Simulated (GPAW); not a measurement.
Entries from a set of simulations; values are calculated unless marked as measured.

### A GW chain in GPAW: RbCl (Pm-3m)

It takes space group Pm-3m (No. 221, cubic). Conventional cell: a = 3.936 Å, b = 3.936 Å, c = 3.936 Å, α = 90.00°, β = 90.00°, γ = 90.00°. Rb has 8 Cl at 3.41 Å nearest. Nearest to Cl lie 8 Rb at 3.41 Å. Farther neighbours and most contacts between anions are not listed.

```yaml
method: DFT, LDA, plane waves, PAW (and 1 further level or step)
program: GPAW 26.7.0
settings_of_one_run: cutoff 450 eV, GPAW PAW setups 1.2.1 data release, 4×4×4 k-mesh, nbands 148
cost: 3 runs, 34 s in all on 4 MPI ranks of Arm Neoverse V2, shared host (the runs of this entry)
notes: The cell and positions are those that the Materials Project relaxed with its own functionals (PBE, PBE+U or r2SCAN), kept fixed. This is not the form that RbCl usually takes at ambient conditions. Limits: no spin-orbit coupling. Bands and cutoff are finite, so the gap is not at the basis limit. The miss can reach some tenths of an eV and take either sign; the mesh is an error of its own. The 4×4×4 mesh is coarse for this cell, which bears on the long-range parts of exchange and screening.
lda_gap: 4.53 eV, indirect
g0w0_gap_on_the_mesh: 7.29 eV
gw_settings: 4×4×4 mesh, 138 bands, screening to 100 eV, Godby-Needs plasmon pole
known_limits: not at the basis limit; no spin-orbit coupling; coarse k mesh
```

G0W0 moves the gap on the mesh from 4.53 eV to 7.29 eV (+2.76 eV), with Z of 0.79 and 0.87 at the edges. Only 2 of the mesh's irreducible points were corrected, so a valley elsewhere could overtake.

[Paths, hosts, dates, memory and timing lines, banners, echoed tables and standing remarks are left out of the program output.]

[Logs are printed without paths, hosts, clocks, repeated set-up lines and the standing remarks that a program may print on its own settings, such as how far it seeks lower states.]

[Runs of the session that timed out or met a known fault of the program may be left out.]

[Hosts, paths, dates, database ids (printed as entryN), source tags and the programs' standing remarks are cut or masked in the printed files.]
